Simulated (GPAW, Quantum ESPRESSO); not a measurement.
A computed C K-edge spectrum of one site in a crystal of C and Ta, with its zero at a photon energy of about 282.6 eV (raw 289.3 eV, less 6.7 eV of added terms; uncertain by a few eV). Method: Quantum ESPRESSO XSpectra, PBE, excited-electron core hole (neutral cell) in a small cell, dipole transitions, broadening that rises with energy, without spin-orbit coupling.

Energy from the energy zero of the input (xe0, at the border of filled and empty states); intensity scaled to a mean of 1 over the first 20 eV:

| E (eV) | intensity |
| --- | --- |
| -2.0 | 0.05 |
| -1.0 | 0.10 |
| 0.0 | 0.54 |
| 1.0 | 1.09 |
| 2.0 | 1.41 |
| 3.0 | 1.69 |
| 4.0 | 1.00 |
| 5.0 | 0.89 |
| 6.0 | 0.99 |
| 7.0 | 1.26 |
| 8.0 | 1.49 |
| 9.0 | 1.69 |
| 10.0 | 1.45 |
| 11.0 | 1.36 |
| 12.0 | 1.18 |
| 13.0 | 0.93 |
| 14.0 | 0.72 |
| 15.0 | 0.59 |
| 16.0 | 0.53 |
| 17.0 | 0.46 |
| 18.0 | 0.40 |
| 19.0 | 0.38 |
| 20.0 | 0.40 |
| 21.0 | 0.41 |
| 22.0 | 0.43 |
| 23.0 | 0.47 |
| 24.0 | 0.53 |
| 25.0 | 0.59 |
| 26.0 | 0.65 |
| 27.0 | 0.73 |
| 28.0 | 0.80 |
| 29.0 | 0.81 |
| 30.0 | 0.77 |
| 31.0 | 0.68 |
| 32.0 | 0.59 |

The database entry behind the starting cell differs from later determinations by our own check (0.1 to 0.3 % short, probably kX units), so it need not match the best structure at ambient conditions.

**Question.** Which coordination does this site have?

A K edge sees empty p states; the first features are C p mixed into the empty d states of the Ta neighbours, and the broad ones above probably into the cations' higher empty bands. It is atom 2 of TaC (Fm-3m), with 6 Ta at 2.22 Å (octahedral, site symmetry m-3m). Its main maxima below 24 eV lie at 2.9 eV (1.70) and 9.0 eV (1.69). A near-edge spectrum doesn't fix the structure by itself; it is matched against candidates. The holes are only 5.4 Å apart, so the shape is probably not converged with cell size; no larger cell was run here. The structure is a published determination, not relaxed.

Measured cost of the runs behind these results (PBE, TaC, cutoff 43 Ry), on shared hosts:

| program | run | atoms | k-mesh | core hole | hardware | wall time |
| --- | --- | --- | --- | --- | --- | --- |
| Quantum ESPRESSO's pw.x | SCF | 2 | 10×10×10 | – | 4 MPI ranks of Arm Neoverse V1 | 4.7 s |
| Quantum ESPRESSO's pw.x | SCF | 12 | 5×6×6 | XCH | 4 MPI ranks of Arm Neoverse V1 | 2.4 min |
| Quantum ESPRESSO's xspectra.x | a stored spectrum broadened anew | 12 | 6×7×7 | XCH | 1 thread of Arm Neoverse V1 | 8.1 s |

Each time is that of one step. Some steps read the files of earlier runs, which need not all be listed here.

[Hosts, paths, dates, database ids (printed as entryN), source tags and the programs' standing remarks are cut or masked in the printed files.]

[Lists of maxima count a maximum above −3 eV only where it reaches 4 % of the highest in the window and stands out from its surroundings by 2 % of it (1.5 % where it reaches 55 %); shoulders and weaker maxima are passed over, and of the rest the first, up to two pre-edge ones and the few strongest are named.]

[This study's Quantum ESPRESSO runs used version 7.5.]
